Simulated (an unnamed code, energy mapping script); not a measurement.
**NiI2: energy mapping under LDA+U (6 eV)**

Aim: the exchange couplings of NiI2 from the energies of a few collinear orders, and the ordering temperature that they give.

Program: the unnamed code. Level of theory: LDA with U = 6 eV on Ni d, ortho-atomic projectors; plane waves, U on orthogonalised atomic orbitals unless named otherwise, collinear spin, no spin–orbit coupling. Results are calculated unless marked as measured.

The database entry behind the starting cell differs from later determinations by our own check (an axis about 0.9 % short against later determinations), so it need not match the best structure at ambient conditions.

## Step 1: The structure

It takes space group R-3m (No. 166, trigonal). Conventional cell: a = 3.892 Å, b = 3.892 Å, c = 19.634 Å, α = 90.00°, β = 90.00°, γ = 120.00°. Nearest to Ni lie 6 I at 2.78 Å. Nearest to I lie 3 Ni at 2.78 Å. Farther neighbours and most contacts between anions are not listed.

A Hubbard U penalises fractional filling of the shell. It raises the cost of virtual hops to the neighbours, so couplings that rest on such hops usually weaken.

## Step 2: Seed run in the crystal's own cell

A corrected shell can settle in several orbital fillings. One parallel run, with an occupation width a fifth wider than the orders use, therefore is to supply the occupation matrices. All orders start from them.

Contents of input.yaml:

```yaml
crystal:
  lattice:
    - [1.946, 1.123523624, 6.544666667]
    - [-1.946, 1.123523624, 6.544666667]
    - [0.0, -2.247047248, 6.544666667]
  atoms:
    - { symbol: Ni, position: [0.0, 0.0, 0.0], spin: 2.0 }
    - { symbol: I, position: [0.25, 0.25, 0.25] }
    - { symbol: I, position: [0.75, 0.75, 0.75] }
magnetization:
  spin_polarized: true
kpoints:
  mp_grid: { grid: [8, 8, 8] }
hamiltonian:
  xc: lda
  hubbard:
    sites: [{ species: Ni, l: d, u_eff: 6.0 }]
    projectors: ortho-atomic
scf:
  occupations: { method: fermi_dirac, width: 0.06 }
output:
  eigenvalues: true
```

Command:

```sh
$ dft run input.yaml --threads 4 --pin off --max-ram 8192MiB --backend cpu --events-out ev --progress --plain --runs-dir out
```

Numbers of over 12 decimals in the logs are rounded to 6 here.

The program printed:

```text
basis.fft_grid_basis auto: the FFT boxes are laid along the combinations [[1, 0, -1], [0, 1, -1], [0, 0, 1]] of the cell's own vectors, 3.892, 3.892 and 6.920 Å long. The dense box has 27×27×48 points. Along the cell's own vectors, as sized, it would have 48×48×48, 3.16 times as many. Of the 12 symmetry operations that the crystal satisfies within crystal.symmetry.tolerance (time reversal apart; of a slab, those that [...]
Engine: dft, aarch64-unknown-linux-gnu
Pseudopotentials: kind: paw
Pseudopotential: Ni, paw, valence charge 18, recommended cutoff 420 eV (normal), Ni.paw
Pseudopotential: I, paw, valence charge 17, recommended cutoff 420 eV (normal), I.paw
Functional definition: SPW92
  exchange = slater_x
  correlation = pw_c
Crystal: 3 atoms, lattice volume = 85.855 Å³
Basis set: ecut = 420 eV, 1713 PW (Γ), FFT grids on a1−a3, a2−a3, a3
Bands: 33, of which v1, the nominal top of the filled ones, is band 26 counted from 1 (25 counted from 0)
Symmetry: 12 space group operations
Space group: R-3m (ITA 166), of the structure as read, at distance tolerance 4.4e-5 Å
Magnetic group: BNS 166.97 (UNI 1327), of the structure as read, at distance tolerance 4.4e-5 Å
k-points: 65 of 512
Non-local potential: Ni, projectors of the file, l = 0: 3, l = 1: 2, l = 2: 3, l = 3: 1
Non-local potential: I, projectors of the file, l = 0: 2, l = 1: 2, l = 2: 2, l = 3: 2
PAW form: soft (Blöchl's): semilocal exchange-correlation on the pseudo side does not see the compensation charge
PAW frozen core: Ni, regenerated for the run's functional, and the local potential with it (the file was generated under x = pbe(κ = 0.804, μ = 0.219515), c = pbe(β = 0.066725))
PAW frozen core: I, regenerated for the run's functional, and the local potential with it (the file was generated under x = pbe(κ = 0.804, μ = 0.219515), c = pbe(β = 0.066725))
PAW one-centre angular grid: Ni, 590 points (default); XC on 64 Gauss nodes
PAW one-centre angular grid: I, 590 points (default); XC on 64 Gauss nodes
Initial density: superposition of atomic densities (chi_scale 0.1, normalization cell, long waves kept (reshape's long-wave potential 0.11 eV rms))
Starting moments: Σ|m| = 2 μB on 1 of 3 sites
Initial wavefunctions: pseudopotential atomic-orbital guess
Functional: x = slater, c = lda
SCF iter   1: F=—  HF=-20489.584214 eV  |F-HF|=—  |Δ(HF+E_count)|=         —  Δρ=2.02e-1 (↑2.60e-2 ↓2.02e-1)  dr2=4.83e1  dr2_m=6.69e0  M=0.305 μB ∫|m|=0.336 μB  β_m=0.30  ethr=3.10e-3  ⟨swp⟩=7.7  Hψ=19475  notcnv=0  defer=14
preconditioner: auto → Kerker (q_TF=auto, 2.510 Å⁻¹)  [metal: Δε(μ)=0.008 eV  Ē_g=11.771 eV  σ=0.060 eV  W_gap=0.03  n_scr=28 (ndim 8)  ℏωp=19.6 eV  f_vac=0.045  D(μ)=3.78/eV (n_scr^D=28)]
[...]
iter 26 did not close the SCF: its close was put off for a magnetic moment that had not settled (scf_convergence_deferred on its scf_iter line)
SCF iter  26: F=-20483.374331 eV  HF=-20483.374331 eV  |F-HF|=4.28e-8  |Δ(HF+E_count)|=   4.33e-8  Δρ=1.04e-5 (↑1.11e-6 ↓1.04e-5)  dr2=8.19e-8  dr2_m=2.07e-8  M=1.999 μB ∫|m|=2.025 μB  β_m=0.97  ethr=1.92e-10  ⟨swp⟩=9.8  Hψ=19327  notcnv=0
SCF iter  27: F=-20483.374331 eV  HF=-20483.374331 eV  |F-HF|=1.13e-9  |Δ(HF+E_count)|=   9.80e-9  Δρ=1.15e-6 (↑4.58e-7 ↓1.15e-6)  dr2=2.38e-9  dr2_m=1.42e-10  M=1.999 μB ∫|m|=2.025 μB  ethr=1.57e-10  ⟨swp⟩=1.6  Hψ=10051  notcnv=0
SCF 1 converged in 27 iterations: F = -20483.374331 eV  dr2 = 2.38e-9
[...]
Symmetry: 6 space group operations
k-points: 90 of 512
[...]
Starting moments: Σ|m| = 2 μB on 1 of 3 sites; this step starts from the density that it was given
[...]
spin=Collinear: Resta preconditioning applied to the charge; magnetization (m = ρ↑ − ρ↓) channel mixes plain (no charge-response kernel on spin).
[...]
an SCF along what the orbitals of the run's state read of its open shells (or to have them read: on a GPU, or by another smearing), with 6 of the crystal's symmetry operations given up (90 k-points in place of 65), reached no lower state that the run goes on to. This is no proof of a minimum
SCF converged after 27 iterations
Magnetization: 1.9991 μB (26.9995 up, 25.0005 down)
Absolute magnetization: 2.0250 μB (∫|ρ↑−ρ↓|, with the PAW one-centre terms)
Spin contamination: 0.0033 ħ² per cell (⟨S²⟩ above its minimum at these occupations)
Per-site moments (μB) at R_I (Å): [(1.426253, 1.146591), (0.181698, 1.146591), (0.181698, 1.146591)]
Free energy (F): -20483.374331 eV
Harris-Foulkes:  -20483.374331 eV  (|F-HF|=1.13e-9)
Internal energy: -20483.373950 eV  (E = F + TS)
E sigma→0 (E₀):  -20483.374141 eV
Entropy (-TS):   -0.000381 eV (-0.127 meV/atom)
Fermi energy:    8.226194 eV
--- Per-component energies (eV) ---
  E_band       = -1182.982467
  E_kinetic    = 657.741098
  E_local      = -9026.204384  (includes V_loc(G=0)·N_el)
  E_nonlocal   = 474.399217
  E_hartree    = 4234.138311
  E_xc         = -336.359657
  E_vxc        = -363.087535  (∫ρ·V_xc dr)
  E_hubbard    = 1.416169  (on-site DFT+U / exact-exchange correction)
  E_vhub       = -22.950712  (the Hubbard potential's part of the band-sum identity)
  E_paw        = -10886.827748  (= ΣΔE_a)
  E_vpaw       = -1371.158251  (= ΣTr[D̂ρ^β])
  E_aug_tail   = 0.000559  (compensation charges beyond the density's cutoff)
  E_ewald      = -5603.674067
  E_core_change = 1.996551  (= ΣΔE_core)
  E_smearing   = -0.000381  (= −TS)
  E_closure    = -0.000000  (closes the sum)
  Σ components = -20483.374331   (vs F -20483.374331, Δ=0.00e0)
--- Band table (eV; the first three rows and the last of 130) ---
  k-point 0 ↑: bands = [... 22 lower, 7.4268, 7.6000, 7.6000, 7.7587, 7.7587, 11.3582, 12.5328, 14.4293, ... 3 higher]
  k-point 1 ↑: bands = [... 22 lower, 6.6385, 6.9817, 7.3401, 7.4893, 7.6816, 12.0673, 13.1626, 13.9875, ... 3 higher]
  k-point 2 ↑: bands = [... 22 lower, 5.2241, 5.7029, 6.8305, 7.2900, 7.4624, 11.9815, 13.4842, 14.7316, ... 3 higher]
  k-point 64 ↓: bands = [... 22 lower, 6.4819, 7.5705, 7.5705, 9.3471, 9.3471, 12.9426, 13.0491, 14.8876, ... 3 higher]
Occupation matrices written to <dir>
```

Run time: 33 s. Hardware: 4 threads of Arm Neoverse V1, shared host; peak memory 1.4 GiB.

Numbers from this step:

```yaml
final_state: ferromagnetic
electrons_in_the_corrected_shells: 8.594 e
largest_moment: 1.426 μB
```

## Step 3: Order 1: parallel, cell A of 6 atoms

The parallel order is the zero of energy for this cell and mesh.

Contents of input.yaml:

```yaml
crystal:
  lattice:
    - [-1.946, 3.370570872, 0.0]
    - [-5.838, -3.370570872, 0.0]
    - [1.946, 1.123523624, 6.544666667]
  atoms:
    - { symbol: Ni, position: [0.5, 0.5, 0.0], spin: 2.0 }
    - { symbol: Ni, position: [0.0, 0.0, 0.0], spin: 2.0 }
    - { symbol: I, position: [0.5, 0.75, 0.75] }
    - { symbol: I, position: [0.0, 0.25, 0.75] }
    - { symbol: I, position: [0.5, 0.25, 0.25] }
    - { symbol: I, position: [0.0, 0.75, 0.25] }
magnetization:
  spin_polarized: true
kpoints:
  mp_grid: { grid: [7, 4, 4] }
hamiltonian:
  xc: lda
  hubbard:
    sites:
      - { species: Ni, l: d, u_eff: 6.0 }
      - { site: 0, l: d, u_eff: 6.0, starting_ns: [{ spin: up, occupation_matrix: ni1_major }, { spin: down, occupation_matrix: ni1_minor }] }
      - { site: 1, l: d, u_eff: 6.0, starting_ns: [{ spin: up, occupation_matrix: ni1_major }, { spin: down, occupation_matrix: ni1_minor }] }
    projectors: ortho-atomic
    occupation_matrices:
      ni1_major:
        matrix:
          - [0.996, 0.0, 0.0, 0.0, 0.0]
          - [0.0, 0.997, 0.0, 0.0, 0.0]
          - [0.0, 0.0, 0.997, 0.0, 0.0]
          - [0.0, 0.0, 0.0, 0.996, 0.0]
          - [0.0, 0.0, 0.0, 0.0, 0.996]
      ni1_minor:
        matrix:
          - [0.993, 0.0, 0.0, 0.0, 0.0]
          - [0.0, 0.525, 0.0, 0.0, 0.312]
          - [0.0, 0.0, 0.525, 0.312, 0.0]
          - [0.0, 0.0, 0.312, 0.784, 0.0]
          - [0.0, 0.312, 0.0, 0.0, 0.784]
scf:
  occupations: { method: fermi_dirac, width: 0.05 }
output:
  eigenvalues: true
```

The program printed:

```text
[...]
Crystal: 6 atoms, lattice volume = 171.709 Å³
Basis set: ecut = 420 eV, 3375 PW (Γ)
Bands: 65, of which v1, the nominal top of the filled ones, is band 52 counted from 1 (51 counted from 0)
Symmetry: 8 space group operations
[...]
k-points: 40 of 112
[...]
Starting moments: Σ|m| = 4 μB on 2 of 6 sites
[...]
SCF iter   1: F=—  HF=-40978.548739 eV  |F-HF|=—  |Δ(HF+E_count)|=         —  Δρ=1.97e-1 (↑2.57e-2 ↓1.97e-1)  dr2=9.33e1  dr2_m=1.27e1  M=0.776 μB ∫|m|=0.830 μB  β_m=0.30  ethr=3.10e-3  ⟨swp⟩=7.3  Hψ=20848  notcnv=0  defer=49
[...]
SCF iter  13: F=—  HF=-40966.747283 eV  |F-HF|=—  |Δ(HF+E_count)|=   7.45e-4  Δρ=1.49e-4 (↑3.93e-5 ↓1.49e-4)  dr2=4.30e-5  dr2_m=1.06e-5  M=3.999 μB ∫|m|=4.052 μB  β_m=0.30  ethr=1.78e-8  ⟨swp⟩=2.3  Hψ=8994  notcnv=0  defer=430
[...]
spin-set hold released at iteration 13 (site moments contracting): the magnetisation degrees of freedom join the quasi-Newton model from the next iteration; the mixer history was flushed
SCF iter  14: F=—  HF=-40966.747782 eV  |F-HF|=—  |Δ(HF+E_count)|=   4.99e-4  Δρ=2.39e-4 (↑8.54e-5 ↓2.39e-4)  dr2=8.78e-5  dr2_m=3.70e-5  M=3.999 μB ∫|m|=4.052 μB  β_m=0.53  ethr=1.78e-8  ⟨swp⟩=2.0  Hψ=8901  notcnv=0  defer=430
[...]
SCF iter  20: F=-40966.748450 eV  HF=-40966.748450 eV  |F-HF|=7.10e-9  |Δ(HF+E_count)|=   1.06e-7  Δρ=3.50e-6 (↑1.44e-6 ↓3.50e-6)  dr2=1.51e-8  dr2_m=5.69e-9  M=3.999 μB ∫|m|=4.052 μB  ethr=9.62e-11  ⟨swp⟩=12.3  Hψ=24923  notcnv=0
SCF 1 converged in 20 iterations: F = -40966.748450 eV  dr2 = 1.51e-8
[...]
SCF converged after 20 iterations
Magnetization: 3.9995 μB (53.9997 up, 50.0003 down)
Absolute magnetization: 4.0512 μB (∫|ρ↑−ρ↓|, with the PAW one-centre terms)
[...]
Per-site moments (μB) at R_I (Å): [(1.426379, 1.146591), (1.426379, 1.146591), (0.181905, 1.146591), (0.181905, 1.146591), (0.181905, 1.146591), (0.181905, 1.146591)]
Free energy (F): -40966.748450 eV
[...]
Internal energy: -40966.748247 eV  (E = F + TS)
E sigma→0 (E₀):  -40966.748349 eV
Entropy (-TS):   -0.000203 eV (-0.034 meV/atom)
Fermi energy:    8.219310 eV
[...]
--- Specified on-site occupations, and those of the state reported ---
  electrons in the specified blocks: 17.1860 specified, 17.1885 found
  site 0 (l=d) ↓: largest change of an orbital's occupation 0.0007; electrons 3.6110 specified, 3.6113 found; spectral distance 0.0007
[...]
site 0 (l=d) ↑: largest change of an orbital's occupation 0.0006; electrons 4.9820 specified, 4.9830 found; spectral distance 0.0005
[...]
--- Band table (eV; the first three rows and the last of 80) ---
  k-point 0 ↑: bands = [... 48 lower, 7.5999, 7.6001, 7.6014, 7.6421, 7.7586, 7.7588, 10.0445, 11.3582, ... 9 higher]
  k-point 1 ↑: bands = [... 48 lower, 6.9971, 7.4304, 7.4709, 7.4710, 7.8831, 7.8833, 10.5784, 12.1688, ... 9 higher]
  k-point 2 ↑: bands = [... 48 lower, 6.3054, 7.1785, 7.3945, 7.3947, 7.9548, 7.9551, 11.1993, 12.6618, ... 9 higher]
  k-point 39 ↓: bands = [... 48 lower, 6.4239, 6.4239, 9.2089, 9.2089, 9.3042, 9.3042, 10.4291, 10.4291, ... 9 higher]
Occupation matrices written to <dir>
```

Wall time 31 s (4 threads); peak memory 1 GiB; 2 min of CPU time.

Spin moment in the sphere by atom:

| atom | spin moment in the sphere (μB) |
| --- | --- |
| Ni1 | 1.43 |
| Ni2 | 1.43 |
| I3 | 0.18 |
| I4 | 0.18 |
| I5 | 0.18 |
| I6 | 0.18 |

The run ends ferromagnetic.

## Step 4: Compensated +− start in cell A (6 atoms)

This order reverses 4 of the 6 neighbours at 3.89 Å, 4 of the 6 neighbours at 6.74 Å and 4 of the 6 neighbours at 6.92 Å, counted for an average magnetic atom.

input.yaml: that of step 3 with these lines changed.

```diff
@@ -7,3 +7,3 @@
     - { symbol: Ni, position: [0.5, 0.5, 0.0], spin: 2.0 }
-    - { symbol: Ni, position: [0.0, 0.0, 0.0], spin: 2.0 }
+    - { symbol: Ni, position: [0.0, 0.0, 0.0], spin: -2.0 }
     - { symbol: I, position: [0.5, 0.75, 0.75] }
@@ -22,3 +22,3 @@
       - { site: 0, l: d, u_eff: 6.0, starting_ns: [{ spin: up, occupation_matrix: ni1_major }, { spin: down, occupation_matrix: ni1_minor }] }
-      - { site: 1, l: d, u_eff: 6.0, starting_ns: [{ spin: up, occupation_matrix: ni1_major }, { spin: down, occupation_matrix: ni1_minor }] }
+      - { site: 1, l: d, u_eff: 6.0, starting_ns: [{ spin: up, occupation_matrix: ni1_minor }, { spin: down, occupation_matrix: ni1_major }] }
     projectors: ortho-atomic
```

The program printed:

```text
[...]
Crystal: 6 atoms, lattice volume = 171.709 Å³
Basis set: ecut = 420 eV, 3375 PW (Γ)
Bands: 65, of which v1, the nominal top of the filled ones, is band 52 counted from 1 (51 counted from 0)
Symmetry: 4 space group operations
[...]
k-points: 40 of 112
[...]
Starting moments: Σ|m| = 4 μB on 2 of 6 sites
Starting magnetic order: antiferromagnet; a translation exchanges its spin sublattices: spin-degenerate at every k-point
[...]
the translation (0.5, 0.5, 0) carries every atom to within crystal.symmetry.tolerance of an atom of its element with the starting moment reversed, but both spin channels are solved: the dense FFT box has an odd point count along it
SCF iter   1: F=—  HF=-40978.548345 eV  |F-HF|=—  |Δ(HF+E_count)|=         —  Δρ=1.41e-1 (↑1.41e-1 ↓1.41e-1)  dr2=9.33e1  dr2_m=1.27e1  M=0.000 μB ∫|m|=0.635 μB  β_m=0.30  ethr=3.10e-3  ⟨swp⟩=6.9  Hψ=20404  notcnv=0  defer=124
[...]
SCF iter  23: F=-40966.736594 eV  HF=-40966.736594 eV  |F-HF|=2.12e-9  |Δ(HF+E_count)|=   1.31e-7  Δρ=4.65e-6 (↑3.81e-6 ↓4.65e-6)  dr2=3.89e-8  dr2_m=1.35e-8  M=-0.000 μB ∫|m|=3.554 μB  ethr=9.62e-11  ⟨swp⟩=12.5  Hψ=27125  notcnv=0
SCF 1 converged in 23 iterations: F = -40966.736594 eV  dr2 = 3.89e-8
[...]
SCF converged after 23 iterations
Magnetization: -0.0000 μB (52.0000 up, 52.0000 down)
Absolute magnetization: 3.5488 μB (∫|ρ↑−ρ↓|, with the PAW one-centre terms)
[...]
Per-site moments (μB) at R_I (Å): [(1.425716, 1.146591), (-1.425726, 1.146591), (-0.060074, 1.146591), (0.060077, 1.146591), (-0.060074, 1.146591), (0.060077, 1.146591)]
Free energy (F): -40966.736594 eV
[...]
Internal energy: -40966.736526 eV  (E = F + TS)
E sigma→0 (E₀):  -40966.736560 eV
Entropy (-TS):   -0.000068 eV (-0.011 meV/atom)
Fermi energy:    8.164359 eV
[...]
--- Specified on-site occupations, and those of the state reported ---
  electrons in the specified blocks: 17.1860 specified, 17.1862 found
[...]
--- Band table (eV; the first three rows and the last of 80) ---
  k-point 0 ↑: bands = [... 48 lower, 7.6845, 7.6872, 7.7474, 7.7552, 9.2090, 9.2551, 10.1663, 11.4604, ... 9 higher]
  k-point 1 ↑: bands = [... 48 lower, 7.4784, 7.5470, 7.6364, 7.7346, 9.1631, 9.1804, 10.7035, 12.2746, ... 9 higher]
  k-point 2 ↑: bands = [... 48 lower, 7.3870, 7.4791, 7.4822, 7.6248, 9.1377, 9.1659, 11.3322, 12.7270, ... 9 higher]
  k-point 39 ↓: bands = [... 48 lower, 6.3171, 6.3715, 7.6154, 7.6498, 9.2187, 9.2402, 10.2261, 10.3845, ... 9 higher]
Occupation matrices written to <dir>
```

It took 34 s on 4 threads; peak memory 1.1 GiB.

Spin moment in the sphere by atom:

```
atom  spin moment in the sphere (μB)
 Ni1                            1.43
 Ni2                           -1.43
  I3                           -0.06
  I4                            0.06
  I5                           -0.06
  I6                            0.06
```

The run ends antiferromagnetic, 5.89 meV a magnetic atom above the parallel order of its cell.

## Step 5: Parallel start in cell B (9 atoms)

The parallel order again, as the reference for this cell.

Contents of input.yaml:

```yaml
crystal:
  lattice:
    - [-5.838, -3.370570872, 0.0]
    - [-5.838, 3.370570872, 0.0]
    - [-1.946, -1.123523624, -6.544666667]
  atoms:
    - { symbol: Ni, position: [0.666666667, 0.666666667, 0.0], spin: 2.0 }
    - { symbol: Ni, position: [0.333333333, 0.333333333, 0.0], spin: 2.0 }
    - { symbol: Ni, position: [0.0, 0.0, 0.0], spin: 2.0 }
    - { symbol: I, position: [0.916666667, 0.666666667, 0.25] }
    - { symbol: I, position: [0.583333333, 0.333333333, 0.25] }
    - { symbol: I, position: [0.25, 0.0, 0.25] }
    - { symbol: I, position: [0.416666667, 0.666666667, 0.75] }
    - { symbol: I, position: [0.083333333, 0.333333333, 0.75] }
    - { symbol: I, position: [0.75, 0.0, 0.75] }
magnetization:
  spin_polarized: true
kpoints:
  mp_grid: { grid: [5, 5, 4] }
hamiltonian:
  xc: lda
  hubbard:
    sites:
      - { species: Ni, l: d, u_eff: 6.0 }
      - { site: 0, l: d, u_eff: 6.0, starting_ns: [{ spin: up, occupation_matrix: ni1_major }, { spin: down, occupation_matrix: ni1_minor }] }
      - { site: 1, l: d, u_eff: 6.0, starting_ns: [{ spin: up, occupation_matrix: ni1_major }, { spin: down, occupation_matrix: ni1_minor }] }
      - { site: 2, l: d, u_eff: 6.0, starting_ns: [{ spin: up, occupation_matrix: ni1_major }, { spin: down, occupation_matrix: ni1_minor }] }
    projectors: ortho-atomic
    occupation_matrices:
      ni1_major:
        matrix:
          - [0.996, 0.0, 0.0, 0.0, 0.0]
          - [0.0, 0.997, 0.0, 0.0, 0.0]
          - [0.0, 0.0, 0.997, 0.0, 0.0]
          - [0.0, 0.0, 0.0, 0.996, 0.0]
          - [0.0, 0.0, 0.0, 0.0, 0.996]
      ni1_minor:
        matrix:
          - [0.993, 0.0, 0.0, 0.0, 0.0]
          - [0.0, 0.525, 0.0, 0.0, 0.312]
          - [0.0, 0.0, 0.525, 0.312, 0.0]
          - [0.0, 0.0, 0.312, 0.784, 0.0]
          - [0.0, 0.312, 0.0, 0.0, 0.784]
scf:
  occupations: { method: fermi_dirac, width: 0.05 }
output:
  eigenvalues: true
```

The program printed:

```text
[...]
Crystal: 9 atoms, lattice volume = 257.564 Å³
Basis set: ecut = 420 eV, 5041 PW (Γ)
Bands: 98, of which v1, the nominal top of the filled ones, is band 78 counted from 1 (77 counted from 0)
Symmetry: 12 space group operations
[...]
k-points: 33 of 100
[...]
Starting moments: Σ|m| = 6 μB on 3 of 9 sites
[...]
k-point 0 ↑: bands = [... 74 lower, 6.8860, 6.8860, 7.4267, 7.5998, 7.5998, 7.7586, 7.7586, 11.3582, ... 16 higher]
  k-point 1 ↑: bands = [... 74 lower, 6.5680, 6.8478, 6.8478, 7.4708, 7.4708, 7.8831, 7.8831, 11.4692, ... 16 higher]
  k-point 2 ↑: bands = [... 74 lower, 6.6327, 6.7909, 6.7909, 7.3945, 7.3945, 7.9548, 7.9548, 11.4918, ... 16 higher]
  k-point 32 ↓: bands = [... 74 lower, 6.8430, 8.6857, 8.8071, 8.8296, 9.0968, 9.1139, 9.1543, 11.0102, ... 16 higher]
Occupation matrices written to <dir>
[key lines of the parts left out:]
SCF converged after 20 iterations
Magnetization: 5.9993 μB (80.9997 up, 75.0003 down)
Free energy (F): -61450.123869 eV
Fermi energy:    8.214080 eV
```

Run time: 46 s. Hardware: 4 threads; peak memory 1.7 GiB; 3 min of CPU time.

The run ends ferromagnetic. For each magnetic atom its energy differs from the parallel run of the first cell by -0.40 meV, an error that one common reference would have brought in.

(Part 1 of 3 ends here.)

[Logs and program files are shortened in this print: banners, set-up blocks, solver, clock and traceback lines can be left out without a mark of their own.]

[Logs are printed without paths, hosts, clocks, repeated set-up lines and the standing remarks that a program may print on its own settings, such as how far it seeks lower states.]

[Hosts, paths, dates, database ids (printed as entryN), source tags and the programs' standing remarks are cut or masked in the printed files.]

[Where a cell is said to come from a database of computed structures, the database is the Materials Project.]
